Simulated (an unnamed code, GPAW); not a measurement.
# WSeS (model structure) sheet: optical absorption

Aim: how much light one layer of WSeS (model structure) absorbs, and at which energies. The cell was made here by substitution or stacking, whether or not such a phase is known. The cell is first relaxed with the unnamed code.

Calculated with GPAW 26.7.0; DFT, PBE, plane-wave PAW (GPAW data sets), scalar-relativistic, RPA, optical limit.

## 1. Starting point

The cell holds 3 atoms: 1 W, 1 Se and 1 S. Its edges and angles: a = 3.299 Å, b = 3.299 Å, c = 30.264 Å, α = 90.0°, β = 90.0°, γ = 120.0°. The S of the upper face replaced by Se in a single layer of WS2. Vacuum lies along c. The height across the vacuum is the one that the program set for its solve, not the one typed.

## 2. Relaxation

The structure was built or cut out here, so it is relaxed before any spectrum is computed.

This step: DFT, PBE, plane-wave PAW, default files, scalar-relativistic, relaxation (unnamed code).

File input.yaml:

```yaml
crystal:
  lattice:
    - [3.299047198, 0.0, 0.0]
    - [-1.649523599, 2.8570586817, 0.0]
    - [0.0, 0.0, 19.11892362]
  atoms:
    - { symbol: W, position: [0.6666666667, 0.3333333333, 0.5] }
    - { symbol: Se, position: [0.0, 0.0, 0.58452647] }
    - { symbol: S, position: [0.0, 0.0, 0.41547353] }
  periodic: [true, true, false]
kpoints:
  mp_grid: { grid: [8, 8, 1] }
scf:
  occupations: { method: fermi_dirac, width: 0.05 }
hamiltonian:
  xc: pbe
output:
  forces: true
  stress: true
relax:
  f_tol: 0.02
  max_steps: 50
  cell: {}
```

On the command line:

```bash
> dft run input.yaml --threads 1 --pin off --max-ram 4096MiB --backend cpu --events-out ev --progress --plain --runs-dir out
```

Numbers of over 12 decimals in the logs are rounded to 6 here.

The log of the run:

```text
Warning: crystal.periodic: the lattice vector that does not repeat stood 0.000° off the slab's normal, 19.119 Å along it as the deck builds it. The run solves the slab on a vector along the normal, 30.264 Å long, with every atom where it was (on the deck's vector they left 15.89 Å outside them, and the widest stretch free of ions among them is 1.62 Å). A fractional position that the run reports is one of the run's ce [...]
crystal.periodic: the lattice vector that does not repeat stood 0.000° off the slab's normal, 19.119 Å along it as the deck builds it. The run solves the slab on a vector along the normal, 30.264 Å long, with every atom where it was (on the deck's vector they left 15.89 Å outside them, and the widest stretch free of ions among them is 1.62 Å). A fractional position that the run reports is one of the run's cell, which [...]
Engine: dft, aarch64-unknown-linux-gnu
Pseudopotentials: kind: paw
Pseudopotential: W, paw, valence charge 14, recommended cutoff 420 eV (normal), W.paw
Pseudopotential: Se, paw, valence charge 16, recommended cutoff 420 eV (normal), Se.paw
Pseudopotential: S, paw, valence charge 6, recommended cutoff 420 eV (normal), S.paw
Functional definition: PBE
  parameter kappa = 0.804
  parameter beta = 0.066725
  exchange = pbe_x(kappa = kappa, mu = beta*pi^2/3)
  correlation = pbe_c(beta = beta)
Crystal: 3 atoms, lattice volume = 285.258 Å³
Basis set: ecut = 420 eV, 5693 PW (Γ), exchange–correlation on 48×48×432 points (8 copies of the dense FFT grid, shifted against one another)
Bands: 22, of which v1, the nominal top of the filled ones, is band 18 counted from 1 (17 counted from 0)
Symmetry: 6 space group operations
Space group: P3m1 (ITA 156), of the structure as read, at distance tolerance 6.6e-5 Å
k-points: 10 of 64 (time reversal used)
Non-local potential: W, projectors of the file, l = 0: 3, l = 1: 2, l = 2: 2, l = 3: 1
Non-local potential: Se, projectors of the file, l = 0: 2, l = 1: 2, l = 2: 3, l = 3: 1
Non-local potential: S, projectors of the file, l = 0: 2, l = 1: 2, l = 2: 2
PAW form: soft (Blöchl's): semilocal exchange-correlation on the pseudo side does not see the compensation charge
PAW one-centre angular grid: W, 590 points (default); XC on 64 Gauss nodes
PAW one-centre angular grid: Se, 590 points (default); XC on 64 Gauss nodes
PAW one-centre angular grid: S, 110 points (default); XC on 64 Gauss nodes
Initial density: superposition of atomic densities (neutral atoms: chi_scale 0, normalization atom), corrected by the library's trained network
Initial wavefunctions: pseudopotential atomic-orbital guess
Functional: x = pbe(κ = 0.804, μ = 0.219515), c = pbe(β = 0.066725)
SCF iter   1: F=—  HF=-16757.891180 eV  |F-HF|=—  |Δ(HF+E_count)|=         —  Δρ=2.67e-3  dr2=1.24e-1  ethr=1.77e-3  ⟨swp⟩=13.6  Hψ=1684  notcnv=0
preconditioner: auto → Resta (q_TF=auto, 1.932 Å⁻¹)  ε∞=2.3  [insulator: Δε(μ)=1.790 eV  Ē_g=8.263 eV  σ=0.050 eV  W_gap=1.00  n_scr=18 (ndim 8)  ℏωp=9.3 eV  f_vac=0.768  D(μ)=0.00/eV (n_scr^D=0)  ε∞_Penn≈2.3  vacuum switching on, ρ_ref=5.0e-3 e/Å³]
SCF iter   2: F=—  HF=-16757.913957 eV  |F-HF|=—  |Δ(HF+E_count)|=   2.28e-2  Δρ=3.24e-3  dr2=2.84e-1  ethr=3.43e-4  ⟨swp⟩=4.3  Hψ=524  notcnv=0  recentre
SCF iter   3: F=—  HF=-16757.886382 eV  |F-HF|=—  |Δ(HF+E_count)|=   2.76e-2  Δρ=1.32e-3  dr2=4.17e-3  ethr=3.43e-4  ⟨swp⟩=3.3  Hψ=346  notcnv=0
SCF iter   4: F=—  HF=-16757.890376 eV  |F-HF|=—  |Δ(HF+E_count)|=   3.99e-3  Δρ=5.05e-4  dr2=1.82e-3  ethr=1.16e-5  ⟨swp⟩=3.7  Hψ=519  notcnv=0
SCF iter   5: F=—  HF=-16757.890175 eV  |F-HF|=—  |Δ(HF+E_count)|=   2.01e-4  Δρ=1.67e-4  dr2=2.77e-4  ethr=5.04e-6  ⟨swp⟩=2.5  Hψ=309  notcnv=0
SCF iter   6: F=—  HF=-16757.890136 eV  |F-HF|=—  |Δ(HF+E_count)|=   3.95e-5  Δρ=9.21e-5  dr2=2.63e-5  ethr=7.69e-7  ⟨swp⟩=3.1  Hψ=360  notcnv=0
SCF iter   7: F=—  HF=-16757.890098 eV  |F-HF|=—  |Δ(HF+E_count)|=   3.77e-5  Δρ=1.72e-5  dr2=2.80e-6  ethr=7.30e-8  ⟨swp⟩=3.5  Hψ=525  notcnv=0
SCF iter   8: F=-16757.890098 eV  HF=-16757.890098 eV  |F-HF|=5.59e-8  |Δ(HF+E_count)|=   1.50e-7  Δρ=3.77e-6  dr2=7.02e-8  ethr=2.78e-10  ⟨swp⟩=7.4  Hψ=1369  notcnv=0
SCF 1 converged in 8 iterations: F = -16757.890098 eV  dr2 = 7.02e-8
  greatest PAW one-centre occupation: 1.000 electrons in one spin orbital (limit 2), on the Se atom at site 1 (counted from 0), in its partial waves of l = 2
relax step   1: F+E_penalty+E_count = -16757.89009776 eV  Δ(F+E_penalty+E_count) = +0.000e0 eV  max|allowed force component| = 2.492e0 eV/Å  Δτ_max = 0.0000 Å  P = -1.978 N/m  Ω = 285.258 Å³  fix = [c, alpha, beta]  reactions: c -0.000 N/m  (8 SCF iters, dr2 threshold 1.00e-7 eV, accepted)
Crystal: 3 atoms, lattice volume = 274.930 Å³
Basis set: ecut = 420 eV, 5465 PW (Γ), exchange–correlation on 48×48×432 points (8 copies of the dense FFT grid, shifted against one another)
Initial density: handed on by an earlier stage of this run
Initial wavefunctions: those handed on with the density
iter 1 solved again at ethr=1.93e-4 eV; its pass at ethr=3.10e-3 eV (dr2=6.95e-2 eV) is discarded
SCF iter   1: F=—  HF=-16757.975232 eV  |F-HF|=—  |Δ(HF+E_count)|=         —  Δρ=3.41e-3  dr2=7.20e-2  ethr=1.93e-4  ⟨swp⟩=2.6  Hψ=1987  notcnv=0
preconditioner: auto → Resta (q_TF=auto, 1.944 Å⁻¹)  ε∞=2.3  [insulator: Δε(μ)=1.799 eV  Ē_g=8.415 eV  σ=0.050 eV  W_gap=1.00  n_scr=18 (ndim 8)  ℏωp=9.5 eV  f_vac=0.765  D(μ)=0.00/eV (n_scr^D=0)  ε∞_Penn≈2.3  vacuum switching on, ρ_ref=5.1e-3 e/Å³]
SCF iter   2: F=—  HF=-16757.980860 eV  |F-HF|=—  |Δ(HF+E_count)|=   5.63e-3  Δρ=2.78e-3  dr2=1.74e-1  ethr=1.93e-4  ⟨swp⟩=3.8  Hψ=412  notcnv=0  recentre
SCF iter   3: F=—  HF=-16757.967744 eV  |F-HF|=—  |Δ(HF+E_count)|=   1.31e-2  Δρ=1.99e-3  dr2=1.71e-2  ethr=1.93e-4  ⟨swp⟩=3.3  Hψ=383  notcnv=0
SCF iter   4: F=—  HF=-16757.966139 eV  |F-HF|=—  |Δ(HF+E_count)|=   1.60e-3  Δρ=4.38e-4  dr2=8.48e-4  ethr=4.76e-5  ⟨swp⟩=2.4  Hψ=377  notcnv=0
SCF iter   5: F=—  HF=-16757.966191 eV  |F-HF|=—  |Δ(HF+E_count)|=   5.16e-5  Δρ=2.05e-4  dr2=1.72e-4  ethr=2.36e-6  ⟨swp⟩=3.1  Hψ=412  notcnv=0
SCF iter   6: F=—  HF=-16757.966189 eV  |F-HF|=—  |Δ(HF+E_count)|=   2.28e-6  Δρ=7.44e-5  dr2=5.25e-5  ethr=4.77e-7  ⟨swp⟩=3.2  Hψ=356  notcnv=0
SCF iter   7: F=—  HF=-16757.966186 eV  |F-HF|=—  |Δ(HF+E_count)|=   2.86e-6  Δρ=2.33e-5  dr2=1.27e-6  ethr=1.46e-7  ⟨swp⟩=3.1  Hψ=348  notcnv=0
SCF iter   8: F=-16757.966186 eV  HF=-16757.966186 eV  |F-HF|=6.54e-8  |Δ(HF+E_count)|=   4.15e-7  Δρ=8.93e-6  dr2=2.24e-7  ethr=8.33e-10  ⟨swp⟩=8.7  Hψ=1164  notcnv=0
SCF 2 converged in 8 iterations: F = -16757.966186 eV  dr2 = 2.24e-7
relax step   2: F+E_penalty+E_count = -16757.96618625 eV  Δ(F+E_penalty+E_count) = -7.609e-2 eV  max|allowed force component| = 1.644e0 eV/Å  Δτ_max = 0.0976 Å  P = +0.450 N/m  Ω = 274.930 Å³  energy of the carried Pulay correction = +3.496e-4 eV  fix = [c, alpha, beta]  reactions: c +0.000 N/m  (8 SCF iters, dr2 threshold 3.00e-7 eV, accepted)
Crystal: 3 atoms, lattice volume = 278.017 Å³
Basis set: ecut = 420 eV, 5537 PW (Γ), exchange–correlation on 48×48×432 points (8 copies of the dense FFT grid, shifted against one another)
iter 1 solved again at ethr=2.73e-5 eV; its pass at ethr=3.10e-3 eV (dr2=9.83e-3 eV) is discarded
SCF iter   1: F=—  HF=-16758.019074 eV  |F-HF|=—  |Δ(HF+E_count)|=         —  Δρ=1.39e-3  dr2=8.83e-3  ethr=2.73e-5  ⟨swp⟩=3.3  Hψ=1881  notcnv=0
preconditioner: auto → Resta (q_TF=auto, 1.941 Å⁻¹)  ε∞=2.3  [insulator: Δε(μ)=1.980 eV  Ē_g=8.398 eV  σ=0.050 eV  W_gap=1.00  n_scr=18 (ndim 8)  ℏωp=9.4 eV  f_vac=0.768  D(μ)=0.00/eV (n_scr^D=0)  ε∞_Penn≈2.3  vacuum switching on, ρ_ref=5.1e-3 e/Å³]
SCF iter   2: F=—  HF=-16758.019319 eV  |F-HF|=—  |Δ(HF+E_count)|=   2.45e-4  Δρ=8.89e-4  dr2=1.69e-2  ethr=2.45e-5  ⟨swp⟩=2.7  Hψ=369  notcnv=0
SCF iter   3: F=—  HF=-16758.017957 eV  |F-HF|=—  |Δ(HF+E_count)|=   1.36e-3  Δρ=5.74e-4  dr2=1.36e-3  ethr=2.45e-5  ⟨swp⟩=2.7  Hψ=322  notcnv=0
SCF iter   4: F=—  HF=-16758.017868 eV  |F-HF|=—  |Δ(HF+E_count)|=   8.90e-5  Δρ=1.74e-4  dr2=9.43e-5  ethr=3.77e-6  ⟨swp⟩=3.0  Hψ=355  notcnv=0
SCF iter   5: F=—  HF=-16758.017860 eV  |F-HF|=—  |Δ(HF+E_count)|=   8.31e-6  Δρ=4.48e-5  dr2=1.43e-5  ethr=2.62e-7  ⟨swp⟩=3.2  Hψ=391  notcnv=0
SCF iter   6: F=—  HF=-16758.017860 eV  |F-HF|=—  |Δ(HF+E_count)|=   3.64e-7  Δρ=2.51e-5  dr2=3.49e-6  ethr=3.97e-8  ⟨swp⟩=3.1  Hψ=426  notcnv=0
SCF iter   7: F=-16758.017859 eV  HF=-16758.017859 eV  |F-HF|=1.24e-7  |Δ(HF+E_count)|=   2.68e-7  Δρ=7.97e-6  dr2=1.45e-7  ethr=8.33e-10  ⟨swp⟩=6.4  Hψ=1239  notcnv=0
SCF 3 converged in 7 iterations: F = -16758.017859 eV  dr2 = 1.45e-7
relax step   3: F+E_penalty+E_count = -16758.01785942 eV  Δ(F+E_penalty+E_count) = -5.167e-2 eV  max|allowed force component| = 8.874e-2 eV/Å  Δτ_max = 0.0386 Å  P = -0.375 N/m  Ω = 278.017 Å³  energy of the carried Pulay correction = +2.438e-4 eV  fix = [c, alpha, beta]  reactions: c -0.000 N/m  (7 SCF iters, dr2 threshold 3.00e-7 eV, accepted)
[...]
relax step   4: F+E_penalty+E_count = -16758.01837623 eV  Δ(F+E_penalty+E_count) = -5.168e-4 eV  max|allowed force component| = 2.774e-2 eV/Å  Δτ_max = 0.0047 Å  P = +0.023 N/m  Ω = 277.383 Å³  energy of the carried Pulay correction = +2.654e-4 eV  fix = [c, alpha, beta]  reactions: c +0.000 N/m  (5 SCF iters, dr2 threshold 3.00e-7 eV, accepted)
[...]
relax step   5: F+E_penalty+E_count = -16758.01841424 eV  Δ(F+E_penalty+E_count) = -3.801e-5 eV  max|allowed force component| = 7.978e-3 eV/Å  Δτ_max = 0.0023 Å  P = +0.031 N/m  Ω = 277.142 Å³  energy of the carried Pulay correction = +2.737e-4 eV  fix = [c, alpha, beta]  reactions: c +0.000 N/m  (6 SCF iters, dr2 threshold 4.81e-8 eV, accepted)
Initial wavefunctions: pseudopotential atomic-orbital guess (no wavefunctions were taken with the density)
iter 1 solved again at ethr=1.53e-7 eV; its pass at ethr=3.10e-3 eV (dr2=5.50e-5 eV) is discarded
SCF iter   1: F=—  HF=-16758.018149 eV  |F-HF|=—  |Δ(HF+E_count)|=         —  Δρ=2.06e-5  dr2=1.76e-7  ethr=1.53e-7  ⟨swp⟩=6.5  Hψ=2799  notcnv=0
SCF iter   2: F=—  HF=-16758.018143 eV  |F-HF|=—  |Δ(HF+E_count)|=   6.05e-6  Δρ=1.06e-5  dr2=5.07e-8  ethr=4.89e-10  ⟨swp⟩=4.9  Hψ=653  notcnv=0
SCF iter   3: F=—  HF=-16758.018143 eV  |F-HF|=—  |Δ(HF+E_count)|=   4.20e-8  Δρ=2.95e-6  dr2=1.40e-7  ethr=1.41e-10  ⟨swp⟩=3.1  Hψ=450  notcnv=0  recentre
SCF iter   4: F=—  HF=-16758.018143 eV  |F-HF|=—  |Δ(HF+E_count)|=   1.22e-8  Δρ=1.27e-6  dr2=6.52e-9  ethr=1.41e-10  ⟨swp⟩=3.0  Hψ=348  notcnv=0
SCF iter   5: F=—  HF=-16758.018143 eV  |F-HF|=—  |Δ(HF+E_count)|=  4.22e-10  Δρ=5.49e-7  dr2=1.45e-9  ethr=1.81e-11  ⟨swp⟩=3.5  Hψ=385  notcnv=0
SCF iter   6: F=—  HF=-16758.018143 eV  |F-HF|=—  |Δ(HF+E_count)|=  1.31e-10  Δρ=2.16e-7  dr2=4.77e-11  ethr=4.02e-12  ⟨swp⟩=2.5  Hψ=281  notcnv=0
SCF iter   7: F=-16758.018143 eV  HF=-16758.018143 eV  |F-HF|=1.78e-10  |Δ(HF+E_count)|=  2.07e-10  Δρ=2.93e-8  dr2=2.08e-12  ethr=1.00e-12  ⟨swp⟩=11.6  Hψ=1514  notcnv=0
SCF 6 converged in 7 iterations: F = -16758.018143 eV  dr2 = 2.08e-12
relax step   6: F+E_penalty+E_count = -16758.01814315 eV  Δ(F+E_penalty+E_count) = +2.711e-4 eV  max|allowed force component| = 7.863e-3 eV/Å  Δτ_max = 0.0000 Å  P = +0.031 N/m  Ω = 277.142 Å³  fix = [c, alpha, beta]  reactions: c +0.000 N/m  stress off target by 3.11e-2 N/m on what of the cell is left free  SCF on the basis re-selected at this cell (its energy is not comparable with the rows above)  (7 SCF iters)
basis re-selected at this cell: Δ(F+E_penalty+E_count) = +2.711e-4 eV, ΔP = +0.000 N/m vs the last step (what re-selecting the basis moved, of the pressure what is left beyond the Pulay correction that the steps carried, after the strain that the cell walked since its last selection, with what the two solves' SCF thresholds leave and, on support functions, any second-order correction that the steps lacked; it is no m [...]
SCF converged after 7 iterations
Free energy (F): -16758.018143 eV
Harris-Foulkes:  -16758.018143 eV  (|F-HF|=1.78e-10)
Internal energy: -16758.018143 eV  (E = F + TS)
E sigma→0 (E₀):  -16758.018143 eV
Fermi energy:    -4.540995 eV
--- Per-component energies (eV) ---
  E_band       = -1142.280933
  E_kinetic    = 676.322798
  E_local      = -81021.787540  (includes V_loc(G=0)·N_el)
  E_nonlocal   = -566.419051
  E_hartree    = 40052.982736
  E_xc         = -468.650790
  E_vxc        = -424.954056  (∫ρ·V_xc dr)
  E_paw        = -11074.239434  (= ΣΔE_a)
  E_vpaw       = 88.592156  (= ΣTr[D̂ρ^β])
  E_aug_tail   = -0.000670  (compensation charges beyond the density's cutoff)
  E_ewald      = 35643.773808
  E_smearing   = -0.000000  (= −TS)
  E_closure    = -0.000000  (closes the sum)
  Σ components = -16758.018143   (vs F -16758.018143, Δ=0.00e0)
--- Forces (eV/Å), atoms counted from 1 ---
  atom   1  W     -0.00000000     0.00000000    -0.00611148
  atom   2  Se     0.00000000    -0.00000000    -0.00175231
  atom   3  S      0.00000000     0.00000000     0.00786313
  max |Σ_I F_I| component: 6.52e-7 eV/Å
--- 2D stress c σ (N/m, compression-positive) ---
        0.031131       0.000000       0.000000
        0.000000       0.031131       0.000000
        0.000000       0.000000       0.000000
  P = ½ c Tr σ = 0.0311 N/m
--- Relaxed structure (5 steps of the walk, 5 accepted, 1 SCFs on fresh bases) ---
  F+E_penalty+E_count = -16758.01814315 eV   max|allowed force component| = 7.863e-3 eV/Å   (the final SCF, on the basis selected at the relaxed cell)
  cell:  # Å, volume = 277.1416 Å³
    - [3.251778, 0.0, 0]
    - [-1.625889, 2.816122, 0]
    - [0, 0, 30.264220]
  atoms:
    - { symbol: W, position: [0.666667, 0.333333, 0.313934] }
    - { symbol: Se, position: [-1.5582508154380496e-17, 0, 0.370539] }
    - { symbol: S, position: [-1.6000368530919358e-17, 0, 0.263127] }
```

Elapsed: 35 s, on 1 thread of Arm Neoverse V1, shared host; peak memory 0.45 GiB.

With the open boundary the program solves in a cell lengthened to 30.3 Å along the normal; volumes below are of that cell.

Step by step:

| step | energy less that of the first step (eV) | largest force component (eV/Å) | volume (Å³) |
| --- | --- | --- | --- |
| 1 | 0.0000 | 2.4920 | 285.26 |
| 2 | -0.0761 | 1.6441 | 274.93 |
| 3 | -0.1278 | 0.0887 | 278.02 |
| 4 | -0.1283 | 0.0277 | 277.38 |
| 5 | -0.1283 | 0.0080 | 277.14 |
| 6* | -0.1280 | 0.0079 | 277.14 |

Relaxation steps marked * repeat the geometry before them on a plane-wave basis chosen anew for their cell, so energy and pressure can jump there.

Forces are held to the 6 operations that the run works with; a distortion that breaks them can't arise in this run.

| cell as run | before | after | change |
| --- | --- | --- | --- |
| a (Å) | 3.299 | 3.252 | -1.4 % |
| b (Å) | 3.299 | 3.252 | -1.4 % |

The atoms that moved most (Å, along periodic axes as changes of fractional coordinates times the final cell, across vacuum about the mean position):

| atom | dx | dy | dz | length |
| --- | --- | --- | --- | --- |
| W1 | 0.000 | 0.000 | -0.059 | 0.059 |
| Se2 | 0.000 | 0.000 | 0.039 | 0.039 |
| S3 | 0.000 | 0.000 | 0.020 | 0.020 |

The relaxed structure:

```xyz
3
Lattice="3.2518 0.0000 0.0000 -1.6259 2.8161 0.0000 0.0000 0.0000 30.2642" Properties=species:S:1:pos:R:3
W     1.6259    0.9387    9.5010
Se    0.0000    0.0000   11.2141
S     0.0000    0.0000    7.9633
```

The relaxation ends with a largest force component of 0.0079 eV/Å.

(Part 1 of 2 ends here.)

[Machine, clock and banner lines and Python warnings are left out of the logs.]

[Logs are printed without paths, hosts, clocks, repeated set-up lines and the standing remarks that a program may print on its own settings, such as how far it seeks lower states.]

[Hosts, paths, dates, database ids (printed as entryN), source tags and the programs' standing remarks are cut or masked in the printed files.]
